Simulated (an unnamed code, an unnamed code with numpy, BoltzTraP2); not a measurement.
# Strain and the band edges of C (Diamond), part 2 of 2

Aim: how do the band edges of C (Diamond) move and split under small strains?

unnamed code; DFT PBE, scalar-relativistic, plane waves, PAW.

So far. Step 7 (Strained cell: along z, -0.5 %): The run ends at a pressure of 4.02 GPa.

### 8. Strained cell: shear along [111], +0.5 % (continued)

From the run's Fermi level; bands 1 to 4 are filled. Levels at the listed points:

| k1 | k2 | k3 | band 2 (eV) | band 3 (eV) | band 4 (eV) | band 5 (eV) | band 6 (eV) | band 7 (eV) |
| --- | --- | --- | --- | --- | --- | --- | --- | --- |
| 0 | 0.3629 | 0.3629 | -10.25 | -7.801 | -7.606 | 2.056 | 4.951 | 12.73 |
| 0.3629 | 0 | 0.3629 | -10.25 | -7.801 | -7.606 | 2.056 | 4.951 | 12.73 |
| 0.3629 | 0.3629 | 0 | -10.25 | -7.801 | -7.606 | 2.056 | 4.951 | 12.73 |
| 0 | 0 | 0 | -2.101 | -2.058 | -2.058 | 3.223 | 3.667 | 3.667 |

### 9. Strained cell: shear along [111], -0.5 %

The same strain reversed: the difference of the two runs gives the linear term.

The cell differs from the one that the last finished run ended in (a 2.535 → 2.510 Å, b 2.535 → 2.510 Å, c 2.535 → 2.510 Å, α 59.3 → 60.7°, β 59.3 → 60.7°, γ 59.3 → 60.7°).

input.yaml

```yaml
crystal:
  lattice:
    - [-0.0178337, 1.77445315, 1.77445315]
    - [1.77445315, -0.0178337, 1.77445315]
    - [1.77445315, 1.77445315, -0.0178337]
  atoms:
    - { symbol: C, position: [0.5, 0.5, 0.5] }
    - { symbol: C, position: [0.75, 0.75, 0.75] }
kpoints:
  mp_grid: { grid: [8, 8, 8] }
hamiltonian:
  xc: pbe
scf:
  occupations: { method: gaussian, width: 0.01 }
  n_extra_bands: 8
output:
  forces: true
  stress: true
  eigenvalues: true
  eigenstates:
    kpoints:
      - [0.0, 0.362899977, 0.362899977]
      - [0.362899977, 0.0, 0.362899977]
      - [0.362899977, 0.362899977, 0.0]
      - [0.0, 0.0, 0.0]
  write_potential: true
  volumetric_format: npy
relax:
  adjacent_minimum: "off"
  f_tol: 0.002
  max_steps: 30
```

Started as:

```
dft run input.yaml --threads 4 --pin off --max-ram 9216MiB --backend cpu --events-out ev --progress --plain --runs-dir out
```

Numbers of over 12 decimals in the logs are rounded to 6 here.

What it wrote:

```text
[...]
Crystal: 2 atoms, lattice volume = 11.343 Å³
Basis set: ecut = 420 eV, 229 PW (Γ), exchange–correlation on 36×36×36 points (8 copies of the dense FFT grid, shifted against one another)
Bands: 12, of which v1, the nominal top of the filled ones, is band 4 counted from 1 (3 counted from 0)
Symmetry: 12 space group operations
[...]
k-point 64: bands = [-2.1739, -0.0673, 10.3726, 10.3726, 21.6924, 21.6924, 21.8080, 28.9462, ... 4 higher]
--- Relaxed structure (3 steps of the walk, 3 accepted, 0 SCFs on fresh bases) ---
  F+E_penalty+E_count = -501.60874495 eV   max|allowed force component| = 4.230e-5 eV/Å
  atoms:
    - { symbol: C, position: [0.499865, 0.499865, 0.499865] }
    - { symbol: C, position: [0.750135, 0.750135, 0.750135] }
[key lines of the parts left out:]
SCF converged after 7 iterations
Free energy (F): -501.608745 eV
Fermi energy:    15.394929 eV
P = ⅓ Tr σ = 1.9315 GPa (19.315 kbar)
```

Run time: 0.94 s. Hardware: 4 threads of Arm Neoverse V1, shared host; peak memory 0.25 GiB.

From the run's Fermi level; bands 1 to 4 are filled. Levels at the listed points:

| k1 | k2 | k3 | band 2 (eV) | band 3 (eV) | band 4 (eV) | band 5 (eV) | band 6 (eV) | band 7 (eV) |
| --- | --- | --- | --- | --- | --- | --- | --- | --- |
| 0 | 0.3629 | 0.3629 | -10.25 | -7.812 | -7.607 | 2.049 | 4.946 | 12.73 |
| 0.3629 | 0 | 0.3629 | -10.25 | -7.812 | -7.607 | 2.049 | 4.946 | 12.73 |
| 0.3629 | 0.3629 | 0 | -10.25 | -7.812 | -7.607 | 2.049 | 4.946 | 12.73 |
| 0 | 0 | 0 | -2.09 | -2.09 | -2.051 | 3.379 | 3.379 | 3.78 |

### 10. Deformation potentials

Levels of different cells share no zero. Differences between bands need none; single edges are taken against the potential at the nuclei.

This step: DFT PBE, scalar-relativistic, plane waves, PAW (unnamed code with numpy post-processing).

Numbers from this step:

```yaml
bulk_modulus: 439.3 GPa
conduction_volume_potential: -0.75 eV, from the electrostatic potential at the nuclei
valence_volume_potential: 1.51 eV, from the electrostatic potential at the nuclei
c11: 1060 GPa
c12: 128.9 GPa
c44: 562.1 GPa
shear_deformation_potential_b: -5.02 eV (Bir-Pikus, valence band at Γ)
shear_deformation_potential_d: -1.574 eV (Bir-Pikus, valence band at Γ)
u_of_the_delta_valleys: 23.69 eV, Herring-Vogt Xi_u of that conduction valley
effective_acoustic_potentials: 14.59, 7.73 eV, electrons and holes, as the scattering model takes them: the volume part, with a shear part where a uniaxial potential or b and d were obtained; below cubic symmetry the r.m.s. over the strain directions that were run, each counted once
volume_deformation_potential_of_the_gap: -2.259 eV, dE_gap/dlnV
pressure_coefficient_of_the_gap: 5.1 meV/GPa
```

Central differences at +-0.005; hydro per unit volume strain; trig: xy = yz = xz; mean over a degenerate set; potential at the nuclei: smooth potential under a Gaussian of 0.2 Å, mean over atoms; neither reference gives absolute potentials. Deformation, by row:

| strain | band | point | kx (Å⁻¹) | ky (Å⁻¹) | kz (Å⁻¹) | dE/d(strain), from the electrostatic potential at the nuclei (eV) | the same from the deepest semicore band (eV) | lowest branch less the mean (eV) | highest branch less the mean (eV) |
| --- | --- | --- | --- | --- | --- | --- | --- | --- | --- |
| hydro | conduction | Γ-X 0.73 | 1.279 | 0 | 0 | -0.75 | - | - | - |
| hydro | valence | Γ | 0 | 0 | 0 | 1.51 | - | 0 | 0 |
| zz | conduction | Γ-X 0.73 | 1.279 | 0 | 0 | -8.641 | - | - | - |
| zz | conduction | Γ-X 0.73 | 0 | 0 | 1.279 | 15.05 | - | - | - |
| zz | valence | Γ | 0 | 0 | 0 | 1.515 | - | -10.04 | 5.02 |
| trig | conduction | Γ-X 0.73 | 1.279 | 0 | 0 | 0.081 | - | - | - |
| trig | valence | Γ | 0 | 0 | 0 | -0.096 | - | -5.452 | 2.726 |

One per cent more volume, by uniform scaling, moves the gap of 4.14 eV by -23 meV.

### 11. What came out

* bulk modulus: 439.3 GPa
* conduction volume potential: -0.75 eV, from the electrostatic potential at the nuclei
* valence volume potential: 1.51 eV, from the electrostatic potential at the nuclei
* C11: 1060 GPa
* C12: 128.9 GPa
* C44: 562.1 GPa
* shear deformation potential b: -5.02 eV (Bir-Pikus, valence band at Γ)
* shear deformation potential d: -1.574 eV (Bir-Pikus, valence band at Γ)
* Ξu of the Δ valleys: 23.69 eV, Herring-Vogt Xi_u of that conduction valley
* effective acoustic potentials: 14.59, 7.73 eV, electrons and holes, as the scattering model takes them: the volume part, with a shear part where a uniaxial potential or b and d were obtained; below cubic symmetry the r.m.s. over the strain directions that were run, each counted once
* volume deformation potential of the gap: -2.259 eV, dE_gap/dlnV
* pressure coefficient of the gap: 5.1 meV/GPa

What this shows: The gap changes by -2.26 eV per unit of uniform volume strain, and by 5 meV per GPa of hydrostatic pressure. Uniform shrinking of the cell opens the gap. A stretch along a cube axis splits the equivalent conduction valleys, which repopulates them and changes the conductivity mass. Differences between bands need no reference. Shifts of a single edge depend on the reference, and the one used here is not absolute. The cell is held at the given size, where this functional leaves a pressure of 1.8 GPa; gaps, masses and elastic constants belong to that cell. Without spin–orbit coupling the valence top is threefold; the coupling would split off one band and change the heavy-hole masses.

[Launcher and loader lines and one remark on files are left out of these logs.]

[Logs are printed without paths, hosts, clocks, repeated set-up lines and the standing remarks that a program may print on its own settings, such as how far it seeks lower states.]

[Hosts, paths, dates, database ids (printed as entryN), source tags and the programs' standing remarks are cut or masked in the printed files.]
